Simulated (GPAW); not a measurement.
**Cost against accuracy in the optics of LiMgBN2**

How far do the settings move the optical read-outs of LiMgBN2?

Program: GPAW 26.7.0. Level of theory: DFT, LDA, plane-wave PAW (GPAW data sets), scalar-relativistic, RPA, optical limit. Results are calculated unless marked as measured.

This is a report of a sequence of runs, with most program output left out.

## Step 1: The starting structure

Symmetry: I-4m2, No. 119, tetragonal system. The conventional cell has a = 3.819 Å, b = 3.819 Å, c = 8.887 Å, α = 90.00°, β = 90.00°, γ = 90.00°. Mg has 4 N at 2.10 Å nearest. Nearest to N lie 1 B at 1.34 Å and 2 Li at 2.10 Å and 2 Mg at 2.10 Å. Nearest to B lie 2 N at 1.34 Å. Nearest to Li lie 4 N at 2.10 Å. Farther neighbours and most contacts between anions are not listed.

Structure file:

```cif
data_structure
_symmetry_space_group_name_H-M 'I-4m2'
_symmetry_Int_Tables_number 119
_cell_length_a 3.8193
_cell_length_b 3.8193
_cell_length_c 8.8870
_cell_angle_alpha 90.000
_cell_angle_beta 90.000
_cell_angle_gamma 90.000
_cell_volume 129.64
loop_
_atom_site_label
_atom_site_type_symbol
_atom_site_symmetry_multiplicity
_atom_site_Wyckoff_symbol
_atom_site_fract_x
_atom_site_fract_y
_atom_site_fract_z
_atom_site_occupancy
Mg1 Mg 2 c 0.00000 0.50000 0.25000 1
N1 N 4 e 0.00000 0.00000 0.34874 1
B1 B 2 b 0.50000 0.50000 0.00000 1
Li1 Li 2 d 0.50000 0.00000 0.25000 1
```

## Step 2: Ground state

First the ground state: is it a metal or has it a gap?

This step: DFT, LDA, plane-wave PAW (GPAW data sets), scalar-relativistic, ground state (GPAW 26.7.0).

gs.py reads:

```python
from ase import Atoms
from ase.dft.bandgap import bandgap
from gpaw import GPAW, PW, FermiDirac

atoms = Atoms(['Mg', 'N', 'N', 'B', 'Li'],
              cell=[[-1.909656000000, 1.909656000000, 4.443522000000],
                    [1.909656000000, -1.909656000000, 4.443522000000],
                    [1.909656000000, 1.909656000000, -4.443522000000]],
              scaled_positions=[[0.750000000000, 0.250000000000, 0.500000000000],
                                [0.348736500000, 0.348736500000, 0.000000000000],
                                [0.651263500000, 0.651263500000, 0.000000000000],
                                [0.500000000000, 0.500000000000, 0.000000000000],
                                [0.250000000000, 0.750000000000, 0.500000000000]],
              pbc=[True, True, True])
atoms.calc = GPAW(mode=PW(500), xc='LDA', kpts={'size': (8, 8, 8), 'gamma': True},
                  occupations=FermiDirac(0.05), maxiter=150, txt='gs.txt')
print('energy (eV)', atoms.get_potential_energy())
print('Fermi level (eV)', atoms.calc.get_fermi_level())
print('valence electrons', atoms.calc.get_number_of_electrons())
print('gap (eV)', bandgap(atoms.calc, output=None)[0])
print('direct gap (eV)', bandgap(atoms.calc, direct=True, output=None)[0])
atoms.calc.write('gs.gpw')
```

Started as:

```console
> OMP_NUM_THREADS=1 python gs.py
```

Run time: 38 s. Hardware: 1 thread of Arm Neoverse V2, shared host; peak memory 0.2 GiB.

This step gave:

* energy: -33.28 eV
* Fermi energy: 2.520 eV
* gap on the k-mesh: 2.336 eV
* direct gap on the mesh: 3.235 eV
* electrons: 24

There is a gap, 2.34 eV on this mesh (points off the mesh can give less), so no carriers' term is needed.

## Step 3: Bands for the response

At the fixed density, many empty bands are solved on the mesh of the response, since the spectrum sums over them.

This step: DFT, LDA, plane-wave PAW (GPAW data sets), scalar-relativistic, bands at fixed density (GPAW 26.7.0).

nscf.py reads:

```python
from ase.dft.bandgap import bandgap
from gpaw import GPAW, FermiDirac

calc = GPAW('gs.gpw').fixed_density(kpts={'size': (10, 10, 10), 'gamma': True}, nbands=42, convergence={'bands': 36},
                                    occupations=FermiDirac(0.001), txt='nscf.txt')
print('gap (eV)', bandgap(calc, output=None)[0])
print('direct gap (eV)', bandgap(calc, direct=True, output=None)[0])
print('top band over the Fermi level (eV)', min(calc.get_eigenvalues(kpt=k)[35] for k in range(len(calc.get_ibz_k_points()))) - calc.get_fermi_level())
calc.write('full.gpw', mode='all')
```

Started as:

```console
> OMP_NUM_THREADS=1 python nscf.py
```

Wall time 3.3 min (1 thread); peak memory 0.34 GiB.

## Step 4: Dielectric function, RPA

Transitions between filled and empty bands, summed over the zone, give the optical response, so mesh, band count and broadening shape it.

The induced potential is part of this response.

This step: DFT, LDA, plane-wave PAW (GPAW data sets), scalar-relativistic, RPA, optical limit (GPAW 26.7.0).

df.py reads:

```python
from gpaw.response.df import DielectricFunction

df = DielectricFunction('full.gpw', frequencies={'type': 'nonlinear', 'domega0': 0.03, 'omega2': 8},
                        ecut=80,
                        eta=0.1,
                        nbands=36,
                        txt='df.txt')
for direction in ['x', 'z']:
    df.get_dielectric_function(xc='RPA', direction=direction, filename=f'df_{direction}.csv')
```

Started as:

```console
> OMP_NUM_THREADS=1 python df.py
```

It took 30 s on 1 thread; peak memory 0.52 GiB.

This step gave:

- electronic dielectric constant ε∞, mean over x, y and z (by symmetry where fewer were run): 3.008

The Im ε has structure finer than the step of the table below, so its rows give means over 0.5 eV, whole bins alone (the curve runs from 0 to 15.0 eV). Peaks (eV: height): E ∥ x 7.21: 2.89, 8.15: 3.02, 12.83: 2.93; E ∥ z 7.85: 9.97, 8.64: 9.20.

Sum at mesh points, not converged in k; values under the direct gap are tails of Lorentzian lines. Table of Im ε by photon energy; means over each step:

| photon energy (eV) | E ∥ x | E ∥ z |
| --- | --- | --- |
| 0.5 | 0.00262 | 0.00455 |
| 1.0 | 0.00547 | 0.00945 |
| 1.5 | 0.00884 | 0.0151 |
| 2.0 | 0.0133 | 0.0223 |
| 2.5 | 0.0205 | 0.0325 |
| 3.0 | 0.0427 | 0.0523 |
| 3.5 | 0.212 | 0.151 |
| 4.0 | 0.267 | 0.392 |
| 4.5 | 0.329 | 0.624 |
| 5.0 | 0.671 | 1.01 |
| 5.5 | 0.960 | 1.56 |
| 6.0 | 1.49 | 2.26 |
| 6.5 | 2.34 | 4.10 |
| 7.0 | 2.57 | 4.97 |
| 7.5 | 2.52 | 7.40 |
| 8.0 | 2.63 | 9.03 |
| 8.5 | 2.89 | 8.24 |
| 9.0 | 2.52 | 5.61 |
| 9.5 | 1.84 | 2.97 |
| 10.0 | 1.57 | 1.95 |
| 10.5 | 1.70 | 1.83 |
| 11.0 | 2.04 | 1.59 |
| 11.5 | 2.05 | 1.19 |
| 12.0 | 2.40 | 1.08 |
| 12.5 | 2.62 | 0.988 |
| 13.0 | 2.70 | 0.768 |
| 13.5 | 1.94 | 0.683 |
| 14.0 | 1.34 | 0.594 |
| 14.5 | 1.04 | 0.606 |

## Step 5: Local-field cutoff, 20 eV

Local fields come from the short-wavelength part of the response; the cutoff sets how many plane waves describe it.

df.py reads:

```python
from gpaw.response.df import DielectricFunction

df = DielectricFunction('full.gpw', frequencies={'type': 'nonlinear', 'domega0': 0.03, 'omega2': 8},
                        ecut=20,
                        eta=0.1,
                        nbands=36,
                        txt='df.txt')
for direction in ['z']:
    df.get_dielectric_function(xc='RPA', direction=direction, filename=f'df_{direction}.csv')
```

Started as:

```console
> OMP_NUM_THREADS=1 python df.py
```

Wall time 27 s (1 thread); peak memory 0.28 GiB.

This step gave:

| Item | Value |
| --- | --- |
| electronic dielectric constant ε∞ along z | 3.815 |

The local-field cutoff is low, so local fields may not be converged.

The Im ε has structure finer than the step of the table below, so its rows give means over 0.5 eV, whole bins alone (the curve runs from 0 to 15.0 eV). Peaks (eV: height): base run 7.85: 9.97, 8.64: 9.20; local-field cutoff, 20 eV 7.67: 12.0.

The runs together. Im ε against photon energy; means over each step:

| photon energy (eV) | base run | local-field cutoff, 20 eV |
| --- | --- | --- |
| 0.5 | 0.00455 | 0.00512 |
| 1.0 | 0.00945 | 0.0106 |
| 1.5 | 0.0151 | 0.0170 |
| 2.0 | 0.0223 | 0.0250 |
| 2.5 | 0.0325 | 0.0364 |
| 3.0 | 0.0523 | 0.0580 |
| 3.5 | 0.151 | 0.160 |
| 4.0 | 0.392 | 0.409 |
| 4.5 | 0.624 | 0.656 |
| 5.0 | 1.01 | 1.06 |
| 5.5 | 1.56 | 1.69 |
| 6.0 | 2.26 | 2.72 |
| 6.5 | 4.10 | 5.59 |
| 7.0 | 4.97 | 7.22 |
| 7.5 | 7.40 | 10.4 |
| 8.0 | 9.03 | 9.16 |
| 8.5 | 8.24 | 7.32 |
| 9.0 | 5.61 | 3.77 |
| 9.5 | 2.97 | 2.25 |
| 10.0 | 1.95 | 1.58 |
| 10.5 | 1.83 | 1.67 |
| 11.0 | 1.59 | 1.46 |
| 11.5 | 1.19 | 1.08 |
| 12.0 | 1.08 | 0.986 |
| 12.5 | 0.988 | 0.934 |
| 13.0 | 0.768 | 0.748 |
| 13.5 | 0.683 | 0.698 |
| 14.0 | 0.594 | 0.616 |
| 14.5 | 0.606 | 0.612 |

ε∞ along z goes from 3.62 to 3.81, at about the same cost with the bands' step included (this step alone took 27 s, against 30 s). The two runs hold different numbers of directions, so their times don't compare closely.

## Step 6: ALDA kernel

ALDA on top of RPA lets exchange and correlation respond too.

This step: DFT, LDA, plane-wave PAW (GPAW data sets), scalar-relativistic, linear-response TDDFT with the ALDA kernel, optical limit (GPAW 26.7.0).

df.py reads:

```python
from gpaw.response.df import DielectricFunction

df = DielectricFunction('full.gpw', frequencies={'type': 'nonlinear', 'domega0': 0.03, 'omega2': 8},
                        ecut=80,
                        eta=0.1,
                        nbands=36,
                        txt='df.txt')
for direction in ['x']:
    df.get_dielectric_function(xc='ALDA', direction=direction, filename=f'df_{direction}.csv')
```

Started as:

```console
> OMP_NUM_THREADS=1 python df.py
```

Wall time 32 s (1 thread); peak memory 0.91 GiB.

This step gave:

```
electronic dielectric constant ε∞ along x : 2.887
```

The Im ε has structure finer than the step of the table below, so its rows give means over 0.5 eV, whole bins alone (the curve runs from 0 to 15.0 eV). Peaks (eV: height): base run 7.21: 2.89, 8.15: 3.02, 12.83: 2.93; ALDA kernel 7.21: 3.45, 8.09: 3.34, 12.75: 2.98.

The runs together. Im ε against photon energy; means over each step:

| photon energy (eV) | base run | ALDA kernel |
| --- | --- | --- |
| 0.5 | 0.00262 | 0.00313 |
| 1.0 | 0.00547 | 0.00653 |
| 1.5 | 0.00884 | 0.0106 |
| 2.0 | 0.0133 | 0.0160 |
| 2.5 | 0.0205 | 0.0246 |
| 3.0 | 0.0427 | 0.0506 |
| 3.5 | 0.212 | 0.246 |
| 4.0 | 0.267 | 0.316 |
| 4.5 | 0.329 | 0.411 |
| 5.0 | 0.671 | 0.875 |
| 5.5 | 0.960 | 1.29 |
| 6.0 | 1.49 | 2.10 |
| 6.5 | 2.34 | 3.10 |
| 7.0 | 2.57 | 3.20 |
| 7.5 | 2.52 | 2.83 |
| 8.0 | 2.63 | 2.96 |
| 8.5 | 2.89 | 2.99 |
| 9.0 | 2.52 | 2.46 |
| 9.5 | 1.84 | 1.86 |
| 10.0 | 1.57 | 1.68 |
| 10.5 | 1.70 | 1.94 |
| 11.0 | 2.04 | 2.31 |
| 11.5 | 2.05 | 2.32 |
| 12.0 | 2.40 | 2.59 |
| 12.5 | 2.62 | 2.70 |
| 13.0 | 2.70 | 2.57 |
| 13.5 | 1.94 | 1.73 |
| 14.0 | 1.34 | 1.22 |
| 14.5 | 1.04 | 1.00 |

ε∞ along x goes from 2.70 to 2.89, at about the same cost with the bands' step included (this step alone took 32 s, against 30 s). The two runs hold different numbers of directions, so their times don't compare closely.

## Step 7: A changed input

In this try the input is made faulty on purpose, to show what that does.

This step: DFT, LDA, plane-wave PAW (GPAW data sets), scalar-relativistic, RPA, optical limit (GPAW 26.7.0).

df.py reads:

```python
from gpaw.response.df import DielectricFunction

df = DielectricFunction('full.gpw', frequencies={'type': 'nonlinear', 'domega0': 0.03, 'omega2': 8},
                        ecut=80,
                        eta=0.005,
                        nbands=36,
                        txt='df.txt')
for direction in ['x']:
    df.get_dielectric_function(xc='RPA', direction=direction, filename=f'df_{direction}.csv')
```

Started as:

```console
> OMP_NUM_THREADS=1 python df.py
```

Wall time 29 s (1 thread); peak memory 0.52 GiB.

The run finished. A setting was moved off its sound value on purpose, so it serves as a test and not as the result.

The fault put into the input: a broadening far under the mesh's level spacing.

The cure is to go back to the base run's input.

ε∞ along x stays at 2.70, at about the same cost with the bands' step included (this step alone took 29 s, against 30 s). The lines are 0.005 eV wide here and 0.1 eV there, which moves peaks by itself.

The Im ε has structure finer than the step of the table below, so its rows give means over 0.5 eV, whole bins alone (the curve runs from 0 to 15.0 eV). Peaks (eV: height): sound run 7.21: 2.89, 8.15: 3.02, 12.83: 2.93; this run 6.39: 3.26, 6.66: 4.09, 7.21: 3.65, 7.55: 3.24, 8.09: 4.20, 8.89: 3.92, 12.83: 3.44.

The runs together. Im ε against photon energy; means over each step:

| photon energy (eV) | sound run | this run |
| --- | --- | --- |
| 0.5 | 0.00262 | 1.3e-4 |
| 1.0 | 0.00547 | 2.7e-4 |
| 1.5 | 0.00884 | 4.4e-4 |
| 2.0 | 0.0133 | 6.7e-4 |
| 2.5 | 0.0205 | 0.00103 |
| 3.0 | 0.0427 | 0.00322 |
| 3.5 | 0.212 | 0.210 |
| 4.0 | 0.267 | 0.241 |
| 4.5 | 0.329 | 0.234 |
| 5.0 | 0.671 | 0.693 |
| 5.5 | 0.960 | 0.941 |
| 6.0 | 1.49 | 1.44 |
| 6.5 | 2.34 | 2.54 |
| 7.0 | 2.57 | 2.63 |
| 7.5 | 2.52 | 2.50 |
| 8.0 | 2.63 | 2.72 |
| 8.5 | 2.89 | 2.99 |
| 9.0 | 2.52 | 2.62 |
| 9.5 | 1.84 | 1.77 |
| 10.0 | 1.57 | 1.53 |
| 10.5 | 1.70 | 1.63 |
| 11.0 | 2.04 | 2.10 |
| 11.5 | 2.05 | 2.02 |
| 12.0 | 2.40 | 2.51 |
| 12.5 | 2.62 | 2.65 |
| 13.0 | 2.70 | 2.92 |
| 13.5 | 1.94 | 1.93 |
| 14.0 | 1.34 | 1.28 |
| 14.5 | 1.04 | 1.02 |

## Step 8: Broadening, 0.5 eV

The broadening is typed; it stands in for lifetimes and for the finite mesh, and it sets peak heights.

df.py, as its differences from that of step 7:

```diff
@@ -4,3 +4,3 @@
                         ecut=80,
-                        eta=0.005,
+                        eta=0.5,
                         nbands=36,
```

Started as:

```console
> OMP_NUM_THREADS=1 python df.py
```

Run time: 29 s. Hardware: 1 thread; peak memory 0.52 GiB.

Read-outs, printed or worked out from the files:

- electronic dielectric constant ε∞ along x: 2.697

The Im ε has structure finer than the step of the table below, so its rows give means over 0.5 eV, whole bins alone (the curve runs from 0 to 15.0 eV). Peaks (eV: height): base run 7.21: 2.89, 8.15: 3.02, 12.83: 2.93; broadening, 0.5 eV 8.39: 2.45, 12.67: 2.28.

The runs together. Table of Im ε by photon energy; means over each step:

| photon energy (eV) | base run | broadening, 0.5 eV |
| --- | --- | --- |
| 0.5 | 0.00262 | 0.0129 |
| 1.0 | 0.00547 | 0.0269 |
| 1.5 | 0.00884 | 0.0434 |
| 2.0 | 0.0133 | 0.0648 |
| 2.5 | 0.0205 | 0.0969 |
| 3.0 | 0.0427 | 0.156 |
| 3.5 | 0.212 | 0.261 |
| 4.0 | 0.267 | 0.365 |
| 4.5 | 0.329 | 0.507 |
| 5.0 | 0.671 | 0.749 |
| 5.5 | 0.960 | 1.05 |
| 6.0 | 1.49 | 1.47 |
| 6.5 | 2.34 | 1.93 |
| 7.0 | 2.57 | 2.20 |
| 7.5 | 2.52 | 2.29 |
| 8.0 | 2.63 | 2.37 |
| 8.5 | 2.89 | 2.43 |
| 9.0 | 2.52 | 2.23 |
| 9.5 | 1.84 | 1.92 |
| 10.0 | 1.57 | 1.74 |
| 10.5 | 1.70 | 1.78 |
| 11.0 | 2.04 | 1.91 |
| 11.5 | 2.05 | 2.01 |
| 12.0 | 2.40 | 2.15 |
| 12.5 | 2.62 | 2.26 |
| 13.0 | 2.70 | 2.18 |
| 13.5 | 1.94 | 1.81 |
| 14.0 | 1.34 | 1.42 |
| 14.5 | 1.04 | 1.13 |

ε∞ along x stays at 2.70, at about the same cost with the bands' step included (this step alone took 29 s, against 30 s). The two runs hold different numbers of directions, so their times don't compare closely.

## Step 9: Scissors of 1.5 eV

A scissors shift moves all empty bands up rigidly, as a cheap stand-in for the quasiparticle correction.

df.py, as its differences from that of step 8:

```diff
@@ -4,4 +4,5 @@
                         ecut=80,
-                        eta=0.5,
+                        eta=0.1,
                         nbands=36,
+                        eshift=1.5,
                         txt='df.txt')
```

Started as:

```console
> OMP_NUM_THREADS=1 python df.py
```

The job ended after 29 s (1 thread; peak memory 0.52 GiB).

This step gave:

- electronic dielectric constant ε∞ along x: 2.474

The Im ε has structure finer than the step of the table below, so its rows give means over 0.5 eV, whole bins alone (the curve runs from 0 to 15.0 eV). Peaks (eV: height): base run 7.21: 2.89, 8.15: 3.02, 12.83: 2.93; scissors of 1.5 eV 8.70: 2.90, 9.62: 3.03, 14.31: 2.97.

The runs together. Im ε against photon energy; means over each step:

| photon energy (eV) | base run | scissors of 1.5 eV |
| --- | --- | --- |
| 0.5 | 0.00262 | 0.00145 |
| 1.0 | 0.00547 | 0.00297 |
| 1.5 | 0.00884 | 0.00462 |
| 2.0 | 0.0133 | 0.00651 |
| 2.5 | 0.0205 | 0.00880 |
| 3.0 | 0.0427 | 0.0117 |
| 3.5 | 0.212 | 0.0159 |
| 4.0 | 0.267 | 0.0228 |
| 4.5 | 0.329 | 0.0448 |
| 5.0 | 0.671 | 0.214 |
| 5.5 | 0.960 | 0.270 |
| 6.0 | 1.49 | 0.334 |
| 6.5 | 2.34 | 0.675 |
| 7.0 | 2.57 | 0.967 |
| 7.5 | 2.52 | 1.50 |
| 8.0 | 2.63 | 2.35 |
| 8.5 | 2.89 | 2.59 |
| 9.0 | 2.52 | 2.54 |
| 9.5 | 1.84 | 2.65 |
| 10.0 | 1.57 | 2.92 |
| 10.5 | 1.70 | 2.54 |
| 11.0 | 2.04 | 1.86 |
| 11.5 | 2.05 | 1.59 |
| 12.0 | 2.40 | 1.72 |
| 12.5 | 2.62 | 2.06 |
| 13.0 | 2.70 | 2.06 |
| 13.5 | 1.94 | 2.42 |
| 14.0 | 1.34 | 2.65 |
| 14.5 | 1.04 | 2.74 |

ε∞ along x goes from 2.70 to 2.47, at about the same cost with the bands' step included (this step alone took 29 s, against 30 s). The two runs hold different numbers of directions, so their times don't compare closely.

## Step 10: Cost and result

Missteps, static runs and runs along another axis are left out of this table.

Times include the step that made the bands; memory is that of the last step alone.

Times are for 1 thread of Arm Neoverse V2, shared host. The runs compared:

| no. | run | electronic dielectric constant ε∞ along x | time | memory (GiB) |
| --- | --- | --- | --- | --- |
| 1 | dielectric function, RPA | 2.703 | 3.8 min | 0.52 |
| 2 | ALDA kernel | 2.887 | 3.8 min | 0.91 |
| 3 | broadening, 0.5 eV | 2.697 | 3.7 min | 0.52 |
| 4 | scissors of 1.5 eV | 2.474 | 3.7 min | 0.52 |

## Step 11: Summary of results

* electronic dielectric constant ε∞, mean over x, y and z (by symmetry where fewer were run) (RPA): 3.01

In words: ε∞, missteps apart, moves most in “scissors of 1.5 eV, E ∥ x” (-8 %), “ALDA kernel, E ∥ x” (+7 %) and “local-field cutoff, 20 eV, E ∥ z” (+5 %). It changes by under 1 % in “broadening, 0.5 eV, E ∥ x”. On the mesh the gap is 2.34 eV and the least direct gap 3.24 eV, so on this mesh the band edges lie at different points. Across the runs of step 10 the electronic dielectric constant ε∞ along x runs from 2.47 (scissors of 1.5 eV) to 2.89 (ALDA kernel). In the base spectrum excitons and phonon-assisted transitions are missing; LDA gaps are as a rule too small, which pulls the onset down and ε∞ up. In the base run the sum runs over mesh points 0.23 Å⁻¹ apart with no interpolation, so peaks are partly noise of the mesh and static values carry its error. Besides steps told in other documents, this task had 1 run with a known fault of program or setting; those not told in a step above aren't shown.

[Machine, clock and banner lines and Python warnings are left out of the logs.]

[Logs are printed without paths, hosts, clocks, repeated set-up lines and the standing remarks that a program may print on its own settings, such as how far it seeks lower states.]

[Hosts, paths, dates, database ids (printed as entryN), source tags and the programs' standing remarks are cut or masked in the printed files.]
